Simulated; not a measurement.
## Sb_N-Si_Al in AlN (P6_3mc), charge −1

One charge state (−1) of a complex in AlN (P6_3mc), run in a cell of 72 host atoms with 1 N and 1 Al taken out and 1 Sb and 1 Si put in.

Program: an electronic-structure code. Level of theory: plane-wave PAW DFT, r2SCAN; relaxation and single points of a defect supercell at fixed charge in a uniform background. Results are calculated unless marked as measured.

## Step 1: The structure

The cell holds 72 atoms: 35 Al, 35 N, 1 Sb and 1 Si. Cell: a = 9.320 Å, b = 9.320 Å, c = 9.956 Å, α = 90.0°, β = 90.0°, γ = 120.0°. It derives from AlN (space group P6_3mc). Nearest the centre at fractional (0.667, 0.500, 0.470): Sb35 at 0.94 Å, Si58 at 0.94 Å, Al33 at 2.37 Å, N64 at 2.37 Å, Al26 at 2.39 Å, N67 at 2.39 Å, N59 at 2.39 Å, Al34 at 2.39 Å. The cell carries charge −1.

Structure file:

```xyz
72
Lattice="9.3196 0.0000 0.0000 -4.6598 8.0710 0.0000 0.0000 0.0000 9.9565" Properties=species:S:1:pos:R:3 pbc="T T T"
Al    1.5533    0.8968    2.4852
Al    0.0000    1.7936    4.9743
N     1.5533    0.8968    4.3848
N     0.0000    1.7936    1.8957
Al    1.5533    0.8968    7.4634
Al    0.0000    1.7936    9.9525
N     1.5533    0.8968    9.3631
N     0.0000    1.7936    6.8739
Al    0.0000    3.5871    2.4852
Al   -1.5533    4.4839    4.9743
N     0.0000    3.5871    4.3848
N    -1.5533    4.4839    1.8957
Al    0.0000    3.5871    7.4634
Al   -1.5533    4.4839    9.9525
N     0.0000    3.5871    9.3631
N    -1.5533    4.4839    6.8739
Al   -1.5533    6.2774    2.4852
Al   -3.1065    7.1742    4.9743
N    -1.5533    6.2774    4.3848
N    -3.1065    7.1742    1.8957
Al   -1.5533    6.2774    7.4634
Al   -3.1065    7.1742    9.9525
N    -1.5533    6.2774    9.3631
N    -3.1065    7.1742    6.8739
Al    4.6598    0.8968    2.4852
Al    3.1065    1.7936    4.9743
N     4.6598    0.8968    4.3848
N     3.1065    1.7936    1.8957
Al    4.6598    0.8968    7.4634
Al    3.1065    1.7936    9.9525
N     4.6598    0.8968    9.3631
N     3.1065    1.7936    6.8739
Al    3.1065    3.5871    2.4852
Al    1.5533    4.4839    4.9743
Sb    3.1065    3.5871    4.3848
N     1.5533    4.4839    1.8957
Al    3.1065    3.5871    7.4634
Al    1.5533    4.4839    9.9525
N     3.1065    3.5871    9.3631
N     1.5533    4.4839    6.8739
Al    1.5533    6.2774    2.4852
Al    0.0000    7.1742    4.9743
N     1.5533    6.2774    4.3848
N     0.0000    7.1742    1.8957
Al    1.5533    6.2774    7.4634
Al    0.0000    7.1742    9.9525
N     1.5533    6.2774    9.3631
N     0.0000    7.1742    6.8739
Al    7.7663    0.8968    2.4852
Al    6.2130    1.7936    4.9743
N     7.7663    0.8968    4.3848
N     6.2130    1.7936    1.8957
Al    7.7663    0.8968    7.4634
Al    6.2130    1.7936    9.9525
N     7.7663    0.8968    9.3631
N     6.2130    1.7936    6.8739
Al    6.2130    3.5871    2.4852
Si    4.6598    4.4839    4.9743
N     6.2130    3.5871    4.3848
N     4.6598    4.4839    1.8957
Al    6.2130    3.5871    7.4634
Al    4.6598    4.4839    9.9525
N     6.2130    3.5871    9.3631
N     4.6598    4.4839    6.8739
Al    4.6598    6.2774    2.4852
Al    3.1065    7.1742    4.9743
N     4.6598    6.2774    4.3848
N     3.1065    7.1742    1.8957
Al    4.6598    6.2774    7.4634
Al    3.1065    7.1742    9.9525
N     4.6598    6.2774    9.3631
N     3.1065    7.1742    6.8739
```

Screening for the image-charge correction: ε∞ = (4.49, 4.49, 4.72), ε0 = (8.15, 8.15, 9.65), computed on the host (DFPT, PBEsol, on the r2SCAN cell), and a cell off the functional's own equilibrium shifts the ionic part.

The cell's shortest repeat is 9.3 Å.

## Step 2: Geometry, r2SCAN

Random displacements of about 0.05 Å break the site symmetry at the start, so that the relaxation can reach a distorted minimum if there is one. Forces are taken at one point at (¼, ¼, ¼). The cell holds 1 electron more than the neutral one, with a uniform background that keeps it neutral on the whole.

File qm1.relax/input.yaml:

```yaml
crystal:
  lattice:
    - [3.10652185, 3.0e-08, 0.0]
    - [-1.55326095, 2.69032682, 0.0]
    - [0.0, 0.0, 4.97823886]
  atoms:
    - { symbol: Al, position: [0.66666667, 0.33333333, 0.49920333] }
    - { symbol: Al, position: [0.33333333, 0.66666667, 0.99920333] }
    - { symbol: "N", position: [0.66666667, 0.33333333, 0.88079667] }
    - { symbol: "N", position: [0.33333333, 0.66666667, 0.38079667] }
  supercell: [3, 3, 2]
  defects:
    - { substitution: { at: 34, symbol: Sb } }
    - { substitution: { at: 57, symbol: Si } }
total_charge: -1
basis:
  ecutwfc: 500
  xc_grid: 2
hamiltonian:
  xc: r2scan
  pseudopotentials: { kind: paw, paw: { folder: soft_1 } }
kpoints:
  mp_grid: { grid: [1, 1, 1], shift: [0.25, 0.25, 0.25] }
scf:
  occupations: { method: fixed }
  max_iter: 80
output:
  forces: true
  charged_corrections:
    epsilon: [4.49, 4.49, 4.72]
    static_epsilon: [8.15, 8.15, 9.65]
    defect_position: [0.666667, 0.5, 0.47]
relax:
  f_tol: 0.02
  max_steps: 80
  random_displacement: { amplitude: 0.05, seed: 5266 }
checkpoint:
  write: "../qm1.relax.run"
  compress: false
  write_wavefunctions: true
  write_every: 100000
```

Started as:

```console
> dft run input.yaml --threads 4 --pin off --max-ram 7536MiB --backend cpu --events-out ev --progress --plain --runs-dir out
```

Numbers of over 12 decimals in the logs are rounded to 6 here.

Log:

```text
[... repeated set-up lines and file paths are left out, and long positions are rounded to six places ...]
Engine: dft, aarch64-unknown-linux-gnu
Pseudopotentials: kind: paw
Pseudopotential: Al, paw, valence charge 3, recommended cutoff 500 eV (meta_gga), soft_1/Al.paw
Pseudopotential: N, paw, valence charge 5, recommended cutoff 500 eV (meta_gga), soft_1/N.paw
Pseudopotential: Sb, paw, valence charge 15, recommended cutoff 500 eV (meta_gga), soft_1/Sb.paw
Pseudopotential: Si, paw, valence charge 4, recommended cutoff 500 eV (meta_gga), soft_1/Si.paw
Functional definition: r2SCAN
  parameter k0 = 0.174
  parameter k1 = 0.065
  parameter a1 = 4.9479
  exchange = r2scan_x(k0 = k0, k1 = k1, a1 = a1)
  correlation = r2scan_c
Crystal: 72 atoms, lattice volume = 748.907 Å³
Basis set: ecut = 500 eV, 18913 PW (Γ), exchange–correlation on 144×144×150 points (8 copies of the dense FFT grid, shifted against one another)
Bands: 222, of which v1, the nominal top of the filled ones, is band 150 counted from 1 (149 counted from 0)
Symmetry: 1 space group operations
k-points: 1
Non-local potential: Al, projectors of the file, l = 0: 2, l = 1: 2, l = 2: 1
Non-local potential: N, projectors of the file, l = 0: 2, l = 1: 2, l = 2: 1
Non-local potential: Sb, projectors of the file, l = 0: 2, l = 1: 2, l = 2: 2, l = 3: 1
Non-local potential: Si, projectors of the file, l = 0: 2, l = 1: 2, l = 2: 1
PAW form: soft (Blöchl's): semilocal exchange-correlation on the pseudo side does not see the compensation charge
PAW frozen core: Al, regenerated for the run's functional (the file was generated under x = pbe(κ = 0.804, μ = 0.219515), c = pbe(β = 0.066725))
PAW frozen core: N, regenerated for the run's functional (the file was generated under x = pbe(κ = 0.804, μ = 0.219515), c = pbe(β = 0.066725))
PAW frozen core: Sb, regenerated for the run's functional (the file was generated under x = pbe(κ = 0.804, μ = 0.219515), c = pbe(β = 0.066725))
PAW frozen core: Si, regenerated for the run's functional (the file was generated under x = pbe(κ = 0.804, μ = 0.219515), c = pbe(β = 0.066725))
PAW one-centre angular grid: Al, 302 points (default); XC on 160 Gauss nodes
PAW one-centre angular grid: N, 302 points (default); XC on 160 Gauss nodes
PAW one-centre angular grid: Sb, 590 points (default); XC on 160 Gauss nodes
PAW one-centre angular grid: Si, 302 points (default); XC on 160 Gauss nodes
Initial density: superposition of atomic densities (chi_scale 0.1, normalization cell, long waves kept (reshape's long-wave potential 0.45 eV rms))
Initial wavefunctions: pseudopotential atomic-orbital guess
Functional: x = r2scan, c = r2scan; τ floored in thin density (d = 2e-4 eV/Å³)
SCF iter   1: F=—  HF=-39631.909895 eV  |F-HF|=—  |Δ(HF+E_count)|=         —  Δρ=1.27e-1  dr2=1.56e2  dr2_τ=1.79e1  ethr=3.10e-3  ⟨swp⟩=6.0  Hψ=756  notcnv=0  defer=70
preconditioner: auto → Resta (q_TF=auto, 2.342 Å⁻¹)  ε∞=3.3  [insulator: Δε(μ)=0.100 eV  Ē_g=15.074 eV  n_scr=162 (ndim 8)  ℏωp=23.1 eV  f_vac=0.000  ε∞_Penn≈3.3]
SCF iter   2: F=—  HF=-39595.596764 eV  |F-HF|=—  |Δ(HF+E_count)|=    3.63e1  Δρ=4.67e-2  dr2=1.42e1  dr2_τ=3.12e0  ethr=3.10e-3  ⟨swp⟩=4.0  Hψ=392  notcnv=0  defer=70
SCF iter   3: F=—  HF=-39598.403643 eV  |F-HF|=—  |Δ(HF+E_count)|=    2.81e0  Δρ=2.32e-2  dr2=3.19e0  dr2_τ=1.66e-1  ethr=3.10e-3  ⟨swp⟩=3.0  Hψ=505  notcnv=0  defer=70
SCF iter   4: F=—  HF=-39598.758553 eV  |F-HF|=—  |Δ(HF+E_count)|=   3.55e-1  Δρ=9.18e-3  dr2=1.38e0  dr2_τ=3.90e-2  ethr=1.06e-3  ⟨swp⟩=4.0  Hψ=272  notcnv=0  defer=70
SCF iter   5: F=—  HF=-39598.598048 eV  |F-HF|=—  |Δ(HF+E_count)|=   1.61e-1  Δρ=2.49e-3  dr2=5.80e-2  dr2_τ=2.94e-3  ethr=4.61e-4  ⟨swp⟩=3.0  Hψ=234  notcnv=0  defer=70
SCF iter   6: F=—  HF=-39598.599129 eV  |F-HF|=—  |Δ(HF+E_count)|=   1.08e-3  Δρ=1.04e-3  dr2=1.54e-2  dr2_τ=5.64e-4  ethr=1.93e-5  ⟨swp⟩=4.0  Hψ=271  notcnv=0  defer=70
SCF iter   7: F=—  HF=-39598.599401 eV  |F-HF|=—  |Δ(HF+E_count)|=   2.72e-4  Δρ=5.59e-4  dr2=3.56e-3  dr2_τ=9.10e-5  ethr=5.12e-6  ⟨swp⟩=3.0  Hψ=269  notcnv=0  defer=70
SCF iter   8: F=—  HF=-39598.598948 eV  |F-HF|=—  |Δ(HF+E_count)|=   4.53e-4  Δρ=1.70e-4  dr2=2.51e-4  dr2_τ=1.48e-5  ethr=1.19e-6  ⟨swp⟩=2.0  Hψ=333  notcnv=0  defer=70
SCF iter   9: F=—  HF=-39598.598961 eV  |F-HF|=—  |Δ(HF+E_count)|=   1.25e-5  Δρ=4.21e-5  dr2=1.50e-5  dr2_τ=1.73e-6  ethr=8.37e-8  ⟨swp⟩=2.0  Hψ=305  notcnv=0  defer=70
SCF iter  10: F=-39598.598963 eV  HF=-39598.598963 eV  |F-HF|=7.07e-8  |Δ(HF+E_count)|=   2.03e-6  Δρ=1.23e-5  dr2=1.10e-6  dr2_τ=1.14e-7  ethr=3.33e-9  ⟨swp⟩=5.0  Hψ=672  notcnv=0
SCF 1 converged in 10 iterations: F = -39598.598963 eV  dr2 = 1.10e-6
  greatest PAW one-centre occupation: 0.995 electrons in one spin orbital (limit 2), on the Sb atom at site 34 (counted from 0), in its partial waves of l = 2
relax step   1: F+E_penalty+E_count = -39598.59896296 eV  Δ(F+E_penalty+E_count) = +0.000e0 eV  max|allowed force component| = 1.768e1 eV/Å  Δτ_max = 0.0000 Å  (10 SCF iters, dr2 threshold 1.00e-5 eV, accepted)
[... the SCF cycles and remarks between the steps are left out from here to the last step ...]
relax step   2: F+E_penalty+E_count = -39608.74749176 eV  Δ(F+E_penalty+E_count) = -1.015e1 eV  max|allowed force component| = 7.919e0 eV/Å  Δτ_max = 0.1984 Å  (8 SCF iters, dr2 threshold 1.00e-4 eV, accepted)
relax step   3: F+E_penalty+E_count = -39613.35862605 eV  Δ(F+E_penalty+E_count) = -4.611e0 eV  max|allowed force component| = 5.554e0 eV/Å  Δτ_max = 0.2000 Å  (7 SCF iters, dr2 threshold 1.00e-4 eV, accepted)
relax step   4: F+E_penalty+E_count = -39615.65009831 eV  Δ(F+E_penalty+E_count) = -2.291e0 eV  max|allowed force component| = 2.221e0 eV/Å  Δτ_max = 0.1949 Å  (6 SCF iters, dr2 threshold 1.00e-4 eV, accepted)
relax step   5: F+E_penalty+E_count = -39615.34490822 eV  Δ(F+E_penalty+E_count) = +3.052e-1 eV  max|allowed force component| = 1.648e0 eV/Å  Δτ_max = 0.1908 Å  (6 SCF iters, dr2 threshold 1.00e-4 eV, rejected (line search))
relax step   6: F+E_penalty+E_count = -39616.21671584 eV  Δ(F+E_penalty+E_count) = -5.666e-1 eV  max|allowed force component| = 8.741e-1 eV/Å  Δτ_max = 0.0954 Å  (8 SCF iters, accepted)
relax step   7: F+E_penalty+E_count = -39616.27118554 eV  Δ(F+E_penalty+E_count) = -5.447e-2 eV  max|allowed force component| = 1.826e-1 eV/Å  Δτ_max = 0.0328 Å  (4 SCF iters, dr2 threshold 1.00e-4 eV, accepted)
relax step   8: F+E_penalty+E_count = -39616.26257681 eV  Δ(F+E_penalty+E_count) = +8.609e-3 eV  max|allowed force component| = 2.577e-1 eV/Å  Δτ_max = 0.0508 Å  (6 SCF iters, dr2 threshold 2.08e-6 eV, rejected (line search))
relax step   9: F+E_penalty+E_count = -39616.27377374 eV  Δ(F+E_penalty+E_count) = -2.588e-3 eV  max|allowed force component| = 7.852e-2 eV/Å  Δτ_max = 0.0140 Å  (7 SCF iters, accepted)
relax step  10: F+E_penalty+E_count = -39616.27614870 eV  Δ(F+E_penalty+E_count) = -2.375e-3 eV  max|allowed force component| = 2.286e-2 eV/Å  Δτ_max = 0.0043 Å  (6 SCF iters, accepted)
SCF iter   1: F=—  HF=-39616.276719 eV  |F-HF|=—  |Δ(HF+E_count)|=         —  Δρ=7.83e-5  dr2=6.06e-5  dr2_τ=1.07e-4  ethr=1.55e-7  ⟨swp⟩=5.0  Hψ=434  notcnv=0  defer=70
SCF iter   2: F=—  HF=-39616.276223 eV  |F-HF|=—  |Δ(HF+E_count)|=   4.96e-4  Δρ=3.74e-5  dr2=1.03e-5  dr2_τ=3.28e-7  ethr=2.02e-8  ⟨swp⟩=2.0  Hψ=380  notcnv=0  defer=65
SCF iter   3: F=—  HF=-39616.276222 eV  |F-HF|=—  |Δ(HF+E_count)|=   8.59e-7  Δρ=1.20e-5  dr2=9.27e-7  dr2_τ=8.33e-8  ethr=3.45e-9  ⟨swp⟩=2.0  Hψ=307  notcnv=0  defer=65
SCF iter   4: F=—  HF=-39616.276222 eV  |F-HF|=—  |Δ(HF+E_count)|=   1.13e-7  Δρ=4.10e-6  dr2=1.15e-7  dr2_τ=2.31e-8  ethr=3.09e-10  ⟨swp⟩=2.0  Hψ=297  notcnv=0  defer=65
SCF iter   5: F=-39616.276222 eV  HF=-39616.276222 eV  |F-HF|=2.17e-9  |Δ(HF+E_count)|=   6.80e-9  Δρ=9.74e-7  dr2=5.76e-9  dr2_τ=5.41e-10  ethr=3.33e-11  ⟨swp⟩=4.0  Hψ=669  notcnv=0
SCF 11 converged in 5 iterations: F = -39616.276222 eV  dr2 = 5.76e-9
relax step  11: F+E_penalty+E_count = -39616.27622218 eV  Δ(F+E_penalty+E_count) = -7.348e-5 eV  max|allowed force component| = 8.407e-3 eV/Å  Δτ_max = 0.0018 Å  (5 SCF iters, accepted)
NSCF: frozen V_eff on 1 k-points
the band table was solved once a step of the walk had ended and its energy, with any forces and stress, was formed, with the checks that follow a solve (1206 applications of the Hamiltonian). They found nothing against the state; [...]
iter 1 solved again at ethr=1.93e-12 eV; its pass at ethr=3.10e-3 eV (dr2=5.79e-9 eV) is discarded
SCF iter   1: F=—  HF=-39616.276222 eV  |F-HF|=—  |Δ(HF+E_count)|=         —  Δρ=9.74e-7  dr2=5.76e-9  dr2_τ=5.41e-10  ethr=1.93e-12  ⟨swp⟩=2.0  Hψ=764  notcnv=0
SCF iter   2: F=-39616.276222 eV  HF=-39616.276222 eV  |F-HF|=1.35e-9  |Δ(HF+E_count)|=   2.07e-9  Δρ=5.54e-7  dr2=1.81e-9  dr2_τ=8.92e-11  ethr=1.92e-12  ⟨swp⟩=3.0  Hψ=486  notcnv=0
SCF 12 converged in 2 iterations: F = -39616.276222 eV  dr2 = 1.81e-9
NSCF: frozen V_eff on 1 k-points
the band table was solved once a step of the walk had ended and its energy, with any forces and stress, was formed, with the checks that follow a solve (787 applications of the Hamiltonian). They found nothing against the state; [...]
SCF converged after 2 iterations
Free energy (F): -39616.276222 eV
Harris-Foulkes:  -39616.276222 eV  (|F-HF|=1.35e-9)
Internal energy: -39616.276222 eV  (E = F + TS)
E sigma→0 (E₀):  -39616.276222 eV
Fermi energy:    10.584288 eV
--- Per-component energies (eV) ---
  E_band       = 361.059971
  E_kinetic    = 5786.850389
  E_local      = -9050.947921  (includes V_loc(G=0)·N_el)
  E_nonlocal   = 1952.147949
  E_hartree    = 3498.259840
  E_xc         = -3538.471677
  E_vxc        = -4306.862951  (∫ρ·V_xc dr)
  E_paw        = -26269.039167  (= ΣΔE_a)
  E_vpaw       = -1245.967627  (= ΣTr[D̂ρ^β])
  E_aug_tail   = 0.000267  (compensation charges beyond the density's cutoff)
  E_vtau       = 229.320348  (kinetic-family band-sum trace: ∫τ·v_τ [+ j·A + Jᵃ·Aᵃ] dr)
  E_ewald      = -11992.366974
  E_core_change = -2.708928  (= ΣΔE_core)
  E_smearing   = -0.000000  (= −TS)
  E_closure    = 0.000000  (closes the sum)
  E_deformation_potential = -17.703652  (in the stress; not in F)
  Σ components = -39616.276222   (vs F -39616.276222, Δ=0.00e0)
--- Forces (eV/Å), atoms counted from 1 ---
  atom   1  Al    -0.00052502     0.00040746     0.00158115
  atom   2  Al    -0.00049218     0.00002086     0.00073566
  [... 23 atoms left out ...]
  atom  26  Al    -0.00141245    -0.00139507    -0.00202664
  [... 6 atoms left out ...]
  atom  33  Al    -0.00227819    -0.00109262     0.00617330
  atom  34  Al    -0.00248613     0.00010874    -0.00235708
  atom  35  Sb    -0.00323986    -0.00066342    -0.00779361
  [... 1 atom left out ...]
  atom  37  Al    -0.00235599    -0.00128434     0.00613004
  [... 20 atoms left out ...]
  atom  58  Si     0.00532561    -0.00106149    -0.00083617
  atom  59  N     -0.00016961    -0.00151386    -0.00094702
  atom  60  N      0.00008413     0.00067791     0.00139475
  [... 3 atoms left out ...]
  atom  64  N      0.00606870     0.00571673    -0.00591299
  [... 2 atoms left out ...]
  atom  67  N      0.00012791    -0.00067978     0.00543306
  [... 5 atoms left out ...]
  max |Σ_I F_I| component: 4.40e-2 eV/Å
--- Charged-cell corrections in eV (Makov–Payne, q = -1.000 e, ε = [8.150, 8.150, 9.650]) ---
  F (periodic)     = -39616.276222  (uncorrected; the corrections below are reported, never added to it)
  E_corr1          = +0.262777  (monopole, q²α_M/2ε̄L, of the cell on which ε is isotropic)
  F Makov-Payne    = -39616.013445  (F + E_corr1; no measured alignment; for a localised charge, not one spread in a band: unchecked)
  no potential alignment in this run, which stands beside a crystal: run the host's input off dft write-host-input, and read the two finished runs by dft place-levels (neither reads a slab, a wire or a sheet, whose cell leaves a vacuum)
--- Band table (eV) ---
  k-point 0: bands = ["-18.4593", "-18.4517", "-18.4401", "-18.3884", [... 214 left out ...] "18.3099", "18.3983", "18.4936", "18.6050"]
--- Relaxed structure (11 steps of the walk, 9 accepted, 0 SCFs on fresh bases) ---
  F+E_penalty+E_count = -39616.27622218 eV   max|allowed force component| = 8.407e-3 eV/Å
  atoms:
    - { symbol: Al, position: [0.222147, 0.107916, 0.252124] }
    - { symbol: Al, position: [0.111751, 0.221772, 0.498803] }
    [... 23 atoms left out ...]
    - { symbol: Al, position: [0.420760, 0.178531, 0.514746] }
    [... 6 atoms left out ...]
    - { symbol: Al, position: [0.556522, 0.443973, 0.198068] }
    - { symbol: Al, position: [0.421398, 0.574650, 0.514922] }
    - { symbol: Sb, position: [0.580683, 0.456511, 0.440137] }
    [... 1 atom left out ...]
    - { symbol: Al, position: [0.552712, 0.442328, 0.743731] }
    [... 20 atoms left out ...]
    - { symbol: Si, position: [0.860137, 0.595767, 0.520578] }
    - { symbol: N, position: [0.891277, 0.434304, 0.429601] }
    - { symbol: N, position: [0.787382, 0.559249, 0.171911] }
    [... 3 atoms left out ...]
    - { symbol: N, position: [0.781873, 0.556932, 0.707095] }
    [... 2 atoms left out ...]
    - { symbol: N, position: [0.891405, 0.788612, 0.430491] }
    [... 5 atoms left out ...]
```

Elapsed: 2.9 min, on 4 threads of Arm Neoverse V1, shared host; peak memory 1.7 GiB; 11 min of CPU time.

Relaxation path:

```csv
step,energy less that of the first step (eV),largest force component (eV/Å)
1,0.0000,17.6759
2,-10.1485,7.9186
3,-14.7597,5.5542
4,-17.0511,2.2207
5,-16.7459,1.6476
6,-17.6178,0.8741
7,-17.6722,0.1826
8,-17.6636,0.2577
9,-17.6748,0.0785
10,-17.6772,0.0229
11,-17.6773,0.0084
```

Relaxation steps 5, 8 were tried and not accepted.

The atoms that moved most (Å, from the sites as typed, ahead of the random displacement, the mean shift of all atoms taken out):

```csv
atom,dx,dy,dz,length
Si58,0.573,0.329,0.215,0.694
Al33,0.004,0.000,-0.507,0.507
Al34,-0.311,0.158,0.159,0.383
Al26,-0.025,-0.349,0.157,0.383
Sb35,0.170,0.102,0.003,0.198
N60,0.065,0.034,-0.178,0.192
N64,0.024,0.015,0.172,0.175
Al18,0.015,-0.164,0.054,0.173
```

The largest force component ends at 0.0084 eV/Å, within the tolerance of 0.02 eV/Å. The energy fell by 17.68 eV, counted from the randomly displaced start.

The atoms nearest to the centre after the run:

```csv
atom,distance (Å)
Sb35,0.755
Si58,1.641
N67,2.478
N59,2.490
N64,2.537
Al34,2.738
Al26,2.750
Al33,2.850
Al37,2.876
```

(Part 1 of 2 ends here.)

[Logs are printed without paths, hosts, clocks, repeated set-up lines and the standing remarks that a program may print on its own settings, such as how far it seeks lower states.]

[Hosts, paths, dates, database ids (printed as entryN), source tags and the programs' standing remarks are cut or masked in the printed files.]

[A defect's name tells the site on which it was built; relaxed atoms can leave that site.]

[For some hosts the program warned that the k-mesh of the response run may be too coarse for force constants and the static dielectric constant; such warnings are not shown here.]
